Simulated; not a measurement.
# Charge state +1 of Tl_Li in LiF (Fm-3m), part 2 of 2

How does the lattice of LiF (Fm-3m) respond to Tl_Li at charge +1, and which states lie at the filling edge? The model is a cell of 54 host atoms with 1 Li taken out and 1 Tl put in.

Plane-wave PAW DFT, PBEsol; relaxation and single points of a defect supercell at fixed charge in a uniform background.

So far: Set-up; Relaxation, PBEsol.

## 3. Single point on the relaxed structure

Level of this step: plane-wave PAW DFT, PBEsol; single point of a charged defect supercell on the structure relaxed with PBEsol; PAW set soft_1.

Defect states can disperse in a cell of this size, so the energy is taken again at a 2×2×2 shifted mesh, on the relaxed structure. This run also reports how far each state near the gap is spread, and the spin density at the nuclei.

The sampling is now a 2×2×2 shifted mesh.

Input file qp1_M1.point/input.yaml:

```yaml
crystal:
  checkpoint: "../qp1_M1.relax.run"
  host: checkpoint
total_charge: 1
basis:
  ecutwfc: 420
  xc_grid: 2
hamiltonian:
  xc: pbesol
  pseudopotentials: { kind: paw, paw: { folder: soft_1 }, xc_functional: pbe }
kpoints:
  mp_grid: { grid: [2, 2, 2], shift: [0.5, 0.5, 0.5] }
magnetization:
  spin_polarized: true
  initial_magnetization: 1
  spin_locking: { lock_magnetization: hard }
scf:
  occupations: { method: fermi_dirac, width: 0.01 }
  max_iter: 60
output:
  forces: true
  eigenvalues: true
  charged_corrections:
    epsilon: 2.09
    static_epsilon: 9.46
    defect_position: [0.666667, 0.666667, 0.333333]
  eigenstates: { localisation: true }
  populations: true
  efg: {}
  band_densities: [{ bands: [v1, v1] }, { bands: [c1, c1] }]
  write_density: true
  write_potential: true
  volumetric_format: npy
  elf: true
checkpoint:
  read: "../qp1_M1.relax.run"
  write: "../qp1_M1.point.run"
  compress: false
  write_wavefunctions: false
  write_every: 100000
```

Started as:

```
$ dft run input.yaml --threads 4 --pin off --max-ram 7536MiB --backend cpu --events-out ev --progress --plain --runs-dir out
```

Numbers of over 12 decimals in the logs are rounded to 6 here.

Log:

```text
[...]
crystal.checkpoint: the structure is that of <dir>, a `relax` run, at its step 6: its result, under pbesol at a charge of 1 e; 54 atoms read, 0 with a starting moment; crystal.structure_sha256 for this input is
Tl: output.efg is read without spin–orbit coupling, which moves field gradients at and beside such atoms by some per cent and up to a factor of two; PAW files take it under magnetization.noncollinear and magnetization.spin_orbit
[...]
Crystal: 54 atoms, lattice volume = 434.138 Å³
Basis set: ecut = 420 eV, 8441 PW (Γ), exchange–correlation on 120×120×120 points (8 copies of the dense FFT grid, shifted against one another)
Bands: 194, of which v1, the nominal top of the filled ones, is band 140 counted from 1 (139 counted from 0)
Symmetry: 1 space group operations
[...]
k-points: 4 of 8 (time reversal used)
[...]
Stability of the state it starts from, as read at its close in the collinear treatment: not read negative (Ritz values of 1 − χ₀K, real part plus size of imaginary part, from 1.1 to 1.2, by its mixing steps under no symmetry); [...]
Starting moments: Σ|m| = 1 μB on 54 of 54 sites; this step starts from the density that it was given
[...]
iter 1 solved again at ethr=9.60e-7 eV; its pass at ethr=3.10e-3 eV (dr2=2.68e-3 eV) is discarded
[...]
SCF iter   7: F=-38270.479582 eV  HF=-38270.479582 eV  |F-HF|=2.04e-10  |Δ(HF+E_count)|=  1.46e-11  Δρ=3.66e-7 (↑3.66e-7 ↓3.10e-7)  dr2=1.50e-9  dr2_m=6.82e-11  M=1.000 μB ∫|m|=1.081 μB  ethr=1.12e-11  ⟨swp⟩=6.0  Hψ=6474  notcnv=0
SCF 1 converged in 7 iterations: F = -38270.479582 eV  dr2 = 1.50e-9
[...]
SCF converged after 7 iterations
[...]
Magnetization: 1.0000 μB (140.0000 up, 139.0000 down)
Absolute magnetization: 1.0498 μB (∫|ρ↑−ρ↓|, with the PAW one-centre terms)
[...]
Per-site moments (μB) at R_I (Å): [(0.00143545, 0.756418), (0.00110069, 0.791449), (1.9533242074379057e-5, 0.823472), [... 51 left out ...]
Free energy (F): -38270.479582 eV
[...]
Internal energy: -38270.479582 eV  (E = F + TS)
E sigma→0 (E₀):  -38270.479582 eV
Fermi energy:    5.329239 (↑ 7.810933, ↓ 3.634646) eV
[...]
--- Forces (eV/Å), atoms counted from 1 ---
  atom   1  Li     0.00233140     0.00238624    -0.00259023
  atom   2  F     -0.00549653    -0.00705143     0.00034101
  [... 25 atoms left out ...]
  atom  28  F      0.01616666     0.01755397    -0.01899914
  [... 3 atoms left out ...]
  atom  32  F      0.01909335    -0.01749373     0.01729157
  atom  33  Li     0.00221603     0.00493108     0.00563056
  atom  34  F      0.01763605    -0.01834821    -0.01956087
  atom  35  Li    -0.00790245    -0.00008284     0.00832580
  [... 8 atoms left out ...]
  atom  44  F     -0.02028093     0.01762767     0.01779629
  atom  45  Li     0.00503681     0.00312481     0.00607329
  atom  46  F     -0.01435441     0.01960453    -0.01971236
  [... 3 atoms left out ...]
  atom  50  F     -0.01223413    -0.01955261     0.02004218
  atom  51  Tl     0.00194284    -0.00124195     0.00002192
  [... 3 atoms left out ...]
  max |Σ_I F_I| component: 5.89e-7 eV/Å
--- PAW observables at the nuclei: V_zz in 10²¹ V/m², potentials from the cell's mean, atoms counted from 1 ---
  [... 54 lines on atoms farther from the defect left out ...]
  atom  28  F  V_zz =    +3.852732   η = 0.0076   by run symmetry: allowed
            electrostatic potential = -735.361140 V   contact ρ = 3116.633636 e/Å³   contact ρ_s (e/Å³): all electrons +0.789324, valence +0.971440
  [... 6 lines on atoms farther from the defect left out ...]
  atom  32  F  V_zz =    +3.852615   η = 0.0085   by run symmetry: allowed
[...]
atom  33  Li V_zz =    +0.106267   η = 0.3046   by run symmetry: allowed
[...]
atom  34  F  V_zz =    +3.852310   η = 0.0077   by run symmetry: allowed
[...]
atom  35  Li V_zz =    +0.109718   η = 0.1843   by run symmetry: allowed
[...]
atom  44  F  V_zz =    +3.851269   η = 0.0083   by run symmetry: allowed
[...]
atom  45  Li V_zz =    +0.106052   η = 0.3077   by run symmetry: allowed
[...]
atom  46  F  V_zz =    +3.853931   η = 0.0085   by run symmetry: allowed
[...]
atom  50  F  V_zz =    +3.850879   η = 0.0072   by run symmetry: allowed
[...]
atom  51  Tl V_zz =    -0.680885   η = 0.0451   by run symmetry: allowed
[...]
--- Charged-cell corrections in eV (Makov–Payne, q = +1.000 e, ε = 2.090 of the electrons, 9.460 with the ions) ---
[...]
E_corr1          = +1.314032  (monopole, q²α_M/2εL)
  F Makov-Payne    = n/a  (the rows are of the electrons' constant alone; dft place-levels tells what screens the charge)
[...]
--- Band table (eV; the first three rows and the last of 8) ---
[...]
[... further k-points left out ...]
--- Löwdin populations: 54 sites ---
  site symbol       q [e]    m [muB]
     0     Li      2.2156     0.0011
     1      F      7.7172     0.0014
  [... 25 atoms left out ...]
    27      F      7.5957     0.0718
  [... 3 atoms left out ...]
    31      F      7.5958     0.0718
    32     Li      2.2090     0.0040
    33      F      7.5958     0.0719
    34     Li      2.2088     0.0041
  [... 8 atoms left out ...]
    43      F      7.5958     0.0716
    44     Li      2.2090     0.0040
    45      F      7.5958     0.0717
  [... 3 atoms left out ...]
    49      F      7.5958     0.0716
    50     Tl     12.3507     0.4806
  [... 3 atoms left out ...]
  spilling = 0.005517 (of n_electrons = 279.000000)
--- Band densities, each state counted as filled ---
  window                                       electrons  max residual (eV)  cut levels
  bands: [v1, v1]                    1.000000 + 1.000000             8.7e-5           0
  bands: [c1, c1]                    1.000000 + 1.000000             1.1e-4           0
```

Run time: 70 s. Hardware: 4 threads of Arm Neoverse V1, shared host; peak memory 2 GiB.

Under PBEsol at a 2×2×2 shifted mesh the largest force component on this structure is 0.02 eV/Å.

From eigenstates.tsv, first k-point; energies on the run's zero. The participation number counts the atoms that a state is spread over, of 54; bands count from 0.

| spin | band | energy (eV) | occupation | participation | largest share on | share |
| --- | --- | --- | --- | --- | --- | --- |
| down | 133 | 1.606 | 1.00 | 23.7 | F8 | 0.08 |
| down | 134 | 1.607 | 1.00 | 23.8 | F54 | 0.07 |
| down | 135 | 1.679 | 1.00 | 18.7 | F2 | 0.08 |
| down | 136 | 1.679 | 1.00 | 18.7 | F12 | 0.08 |
| down | 137 | 1.749 | 1.00 | 24.7 | F36 | 0.07 |
| down | 138 | 1.749 | 1.00 | 24.6 | F10 | 0.07 |
| down | 139 | 5.487 | 0.00 | 5.5 | Tl51 | 0.37 |
| down | 140 | 10.723 | 0.00 | 14.5 | Tl51 | 0.20 |
| down | 141 | 10.841 | 0.00 | 11.5 | Tl51 | 0.23 |
| down | 142 | 10.844 | 0.00 | 11.5 | Tl51 | 0.23 |
| down | 143 | 11.650 | 0.00 | 49.8 | F6 | 0.04 |
| up | 134 | 1.590 | 1.00 | 22.3 | F4 | 0.05 |
| up | 135 | 1.648 | 1.00 | 19.4 | F2 | 0.08 |
| up | 136 | 1.648 | 1.00 | 19.4 | F12 | 0.09 |
| up | 137 | 1.722 | 1.00 | 23.7 | F26 | 0.07 |
| up | 138 | 1.723 | 1.00 | 23.6 | F10 | 0.07 |
| up | 139 | 5.092 | 1.00 | 5.5 | Tl51 | 0.37 |
| up | 140 | 10.488 | 0.00 | 12.6 | Tl51 | 0.22 |
| up | 141 | 10.576 | 0.00 | 10.5 | Tl51 | 0.25 |
| up | 142 | 10.579 | 0.00 | 10.5 | Tl51 | 0.25 |
| up | 143 | 11.629 | 0.00 | 49.8 | F6 | 0.04 |
| up | 144 | 12.361 | 0.00 | 37.1 | F26 | 0.04 |

Under PBEsol at the first k-point of a 2×2×2 shifted mesh, the highest filled state is spin up, spread over 6 of 54 atoms, and the lowest empty one, 0.40 eV above it, is spin down, spread over 5 of 54 atoms.

Löwdin populations of the atoms near the centre, and their excess over far atoms of the same element, which can also hold differences between inequivalent host sites (the log counts sites from 0):

| atom | distance from the centre (Å) | electrons | excess |
| --- | --- | --- | --- |
| Tl51 | 0.01 | 12.351 | - |
| F28 | 2.24 | 7.596 | -0.121 |
| F32 | 2.25 | 7.596 | -0.121 |
| F44 | 2.25 | 7.596 | -0.121 |
| F34 | 2.25 | 7.596 | -0.121 |
| F46 | 2.25 | 7.596 | -0.121 |
| F50 | 2.25 | 7.596 | -0.121 |
| Li33 | 2.96 | 2.209 | -0.007 |

The largest moments in the atoms' spheres: Tl51 0.18, F34 0.08, F28 0.08, F32 0.08, F46 0.08, F50 0.08 μB.

Contact couplings A = (2/3) μ0 ge μB gN μN ρs / (2S h), for each element's most abundant magnetic isotope:

| atom | isotope | distance from the centre (Å) | contact spin density (e/Å³) | A (MHz) |
| --- | --- | --- | --- | --- |
| Tl51 | 205Tl | 0.01 | 308 | 119773.0 |
| F34 | 19F | 2.25 | 0.790 | 492.4 |
| F28 | 19F | 2.24 | 0.789 | 492.1 |
| F32 | 19F | 2.25 | 0.789 | 491.7 |
| F46 | 19F | 2.25 | 0.788 | 491.0 |
| F50 | 19F | 2.25 | 0.787 | 490.8 |
| F44 | 19F | 2.25 | 0.786 | 490.4 |
| F16 | 19F | 3.44 | 0.0155 | 9.7 |
| F30 | 19F | 3.44 | 0.0155 | 9.7 |
| F20 | 19F | 3.45 | 0.0155 | 9.6 |

Spin density in the ac plane at fractional y = 0.667, through the centre, with atoms of Li and Tl within 0.45 Å of it.

Values in units of 1e-2 e/Å³, 13 rows by 16 columns, each cell a mean:
```
 0.0  0.0  0.0  0.0  0.0  0.0  0.0  0.0  0.0  0.0  0.0  0.0  0.0  0.0  0.0  0.0
 0.0  0.0  0.0  0.0  0.0  0.0  0.0  0.0  0.0  0.0  0.0  0.0  0.0  0.0  0.0  0.0
 0.0  0.0  0.0  0.0  0.0  0.0  0.0  0.0  0.0  0.0  0.0  0.0  0.0  0.0  0.0  0.0
 0.0  0.0  0.0  0.0  0.0  0.0  0.0  0.0  0.0  0.0  0.0  0.0  0.0  0.0  0.0  0.0
 0.0  0.0  0.0  0.0  0.0  0.0  0.0  0.0  0.0  0.0  0.0  0.0  0.0  0.0  0.0  0.0
 0.0  0.0  0.0  0.0  0.0  0.0  0.1  0.3  0.5  0.5  0.3  0.1  0.0  0.0  0.0  0.0
 0.0  0.0  0.0  0.0  0.0  0.0  0.1  0.8  2.7  4.0  3.4  1.5  0.2  0.0  0.0  0.0
 0.0  0.0  0.0  0.0  0.0  0.0  0.1  1.0  4.5  5.0  2.2  4.7  2.6  0.4  0.0  0.0
 0.0  0.0  0.0  0.0  0.0  0.0  0.1  0.5  3.2  4.4 -6.9 -3.6  5.3  2.0  0.3  0.0
 0.0  0.0  0.0  0.0  0.0  0.0  0.0  0.1  0.8  3.7  4.0  1.9  5.7  3.3  0.6  0.0
 0.0  0.0  0.0  0.0  0.0  0.0  0.0  0.0  0.0  0.5  2.2  3.9  4.0  2.2  0.5  0.0
 0.0  0.0  0.0  0.0  0.0  0.0  0.0  0.0  0.0  0.0  0.2  0.5  0.6  0.5  0.2  0.0
 0.0  0.0  0.0  0.0  0.0  0.0  0.0  0.0  0.0  0.0  0.0  0.0  0.0  0.0  0.0  0.0
```
Columns run along a (8.5 Å), rows up along c (8.5 Å). Atoms in or near the plane, at fractional coordinates: Li at (0.02, 0.98), Li at (0.02, 0.33), Li at (0.00, 0.67), Li at (0.33, 0.00), Li at (0.32, 0.33), Li at (0.32, 0.68), Li at (0.67, 0.98), Tl at (0.67, 0.33), Li at (0.67, 0.68).

ELF of down spins in the ac plane at fractional y = 0.667, through the centre, with atoms of Li and Tl within 0.45 Å of it. It is the smooth field of the valence electrons, not physical close to the nuclei.

Values, 13 rows by 16 columns, each cell a mean:
```
0.69 0.28 0.05 0.11 0.09 0.49 0.32 0.04 0.10 0.07 0.47 0.60 0.04 0.09 0.09 0.15
0.04 0.05 0.06 0.18 0.13 0.03 0.05 0.05 0.14 0.18 0.05 0.05 0.05 0.10 0.19 0.08
0.05 0.18 0.15 0.05 0.05 0.03 0.13 0.18 0.07 0.05 0.03 0.08 0.20 0.10 0.05 0.04
0.33 0.07 0.12 0.04 0.46 0.54 0.07 0.12 0.08 0.11 0.67 0.28 0.08 0.10 0.04 0.44
0.81 0.16 0.04 0.06 0.20 0.70 0.24 0.03 0.05 0.04 0.48 0.60 0.04 0.06 0.05 0.37
0.07 0.04 0.07 0.19 0.11 0.04 0.03 0.04 0.08 0.08 0.04 0.04 0.03 0.12 0.19 0.06
0.05 0.15 0.11 0.08 0.09 0.04 0.07 0.08 0.14 0.20 0.17 0.09 0.08 0.06 0.10 0.07
0.17 0.11 0.16 0.04 0.18 0.15 0.05 0.09 0.22 0.24 0.17 0.23 0.15 0.07 0.03 0.16
0.89 0.24 0.04 0.03 0.46 0.88 0.19 0.04 0.16 0.22 0.02 0.06 0.25 0.11 0.03 0.40
0.23 0.12 0.06 0.16 0.08 0.24 0.11 0.03 0.09 0.19 0.22 0.15 0.27 0.17 0.08 0.04
0.05 0.10 0.07 0.13 0.13 0.04 0.09 0.08 0.07 0.08 0.12 0.20 0.20 0.11 0.08 0.06
0.04 0.16 0.17 0.05 0.05 0.05 0.11 0.20 0.08 0.03 0.03 0.05 0.09 0.08 0.03 0.03
0.57 0.09 0.07 0.03 0.36 0.77 0.18 0.06 0.05 0.12 0.68 0.28 0.03 0.05 0.03 0.43
```
Columns run along a (8.5 Å), rows up along c (8.5 Å). Atoms in or near the plane, at fractional coordinates: Li at (0.02, 0.98), Li at (0.02, 0.33), Li at (0.00, 0.67), Li at (0.33, 0.00), Li at (0.32, 0.33), Li at (0.32, 0.68), Li at (0.67, 0.98), Tl at (0.67, 0.33), Li at (0.67, 0.68).

ELF in the ac plane at fractional y = 0.667, through the centre, with atoms of Li and Tl within 0.45 Å of it. It is the smooth field of the valence electrons, not physical close to the nuclei.

Values, 13 rows by 16 columns, each cell a mean:
```
0.69 0.28 0.05 0.11 0.09 0.49 0.32 0.04 0.10 0.07 0.47 0.60 0.04 0.09 0.09 0.15
0.04 0.05 0.06 0.18 0.13 0.03 0.05 0.05 0.14 0.18 0.05 0.05 0.05 0.10 0.19 0.08
0.05 0.18 0.15 0.05 0.05 0.03 0.13 0.18 0.07 0.05 0.03 0.08 0.20 0.10 0.05 0.04
0.33 0.07 0.12 0.04 0.46 0.54 0.07 0.12 0.08 0.11 0.67 0.28 0.08 0.10 0.04 0.44
0.81 0.16 0.04 0.06 0.20 0.70 0.24 0.03 0.04 0.04 0.48 0.60 0.04 0.06 0.05 0.37
0.07 0.04 0.07 0.19 0.11 0.04 0.03 0.04 0.08 0.08 0.04 0.04 0.03 0.12 0.19 0.06
0.05 0.15 0.11 0.08 0.09 0.04 0.07 0.09 0.19 0.26 0.23 0.12 0.08 0.06 0.10 0.07
0.17 0.11 0.16 0.04 0.18 0.15 0.05 0.10 0.29 0.30 0.21 0.30 0.18 0.07 0.03 0.16
0.89 0.24 0.04 0.03 0.46 0.88 0.19 0.05 0.22 0.28 0.05 0.09 0.32 0.15 0.03 0.40
0.23 0.12 0.06 0.16 0.08 0.24 0.10 0.03 0.09 0.24 0.27 0.19 0.34 0.22 0.08 0.04
0.05 0.10 0.07 0.13 0.13 0.04 0.09 0.08 0.06 0.08 0.16 0.26 0.26 0.16 0.08 0.05
0.04 0.16 0.17 0.05 0.05 0.05 0.11 0.20 0.08 0.03 0.03 0.05 0.09 0.08 0.03 0.03
0.57 0.09 0.07 0.03 0.36 0.77 0.18 0.06 0.05 0.12 0.68 0.28 0.03 0.05 0.03 0.43
```
Columns run along a (8.5 Å), rows up along c (8.5 Å). Atoms in or near the plane, at fractional coordinates: Li at (0.02, 0.98), Li at (0.02, 0.33), Li at (0.00, 0.67), Li at (0.33, 0.00), Li at (0.32, 0.33), Li at (0.32, 0.68), Li at (0.67, 0.98), Tl at (0.67, 0.33), Li at (0.67, 0.68).

From the caveats of place-levels on the PBEsol run of this state at a 2×2×2 shifted mesh, each cut to its opening words:

- charge +1 (1 μB): its alignment with the host at atomic sites is doubtful: the cell is too small to show whether the defect's potential has decayed: take a larger one

## 4. Outcome

| Quantity | Value |
| --- | --- |
| charge | +1 |
| total moment | 1.00 μB, locked in the input |
| energy gained in the first finished relaxation of this state as set up | 5.38 eV, from the randomly displaced start |
| largest displacement from the ideal sites | 0.25 Å |
| neighbours of Tl51 | F 2.25, F 2.25, F 2.25, F 2.25, F 2.25, F 2.25 Å |
| correction by place-levels, image charge and alignment (PBEsol) | 1.02 eV |
| move of Tl51 off its site | 0.00 Å |
| highest filled state at the first k-point | spin up, spread over 6 of 54 atoms |
| lowest empty state at the first k-point | 0.40 eV above it, spin down, spread over 5 of 54 atoms |
| largest moment in an atom's sphere | 0.18 μB on Tl51 |
| largest contact hyperfine coupling | 119773 MHz (205Tl, Tl51) |

What this shows: At charge +1 the cell relaxes by 5.38 eV from its start (a figure that depends in part on that start) in its first finished relaxation; after the last one (PBEsol) atoms stand up to 0.25 Å from the ideal sites; at the first k-point the highest filled state is spread over 6 of 54 atoms and the lowest empty one lies 0.40 eV above it. place-levels (PBEsol) holds charge +1 at 1 μB, and puts (+1/0) at 3.28 eV above the valence top, with a gap of 9.06 eV. The energy fell by 5.376 eV from the randomly displaced start; against the sites as typed, F34 ends farthest off, by 0.25 Å, once the mean shift is taken out. Against a neutral run at the same places, place-levels reads the difference in charge as narrow (1.14 Å where it is widest against the cell, wide from 1.20 Å); the carrier so read can be that of either run. What this leaves open: the images are only 8.5 Å apart; PBEsol makes the gap too small and tends to spread out bound carriers; spin–orbit coupling, which can matter with heavy atoms, is left out.

[Logs are printed without paths, hosts, clocks, repeated set-up lines and the standing remarks that a program may print on its own settings, such as how far it seeks lower states.]

[Hosts, paths, dates, database ids (printed as entryN), source tags and the programs' standing remarks are cut or masked in the printed files.]

[A defect's name tells the site on which it was built; relaxed atoms can leave that site.]

[For some hosts the program warned that the k-mesh of the response run may be too coarse for force constants and the static dielectric constant; such warnings are not shown here.]
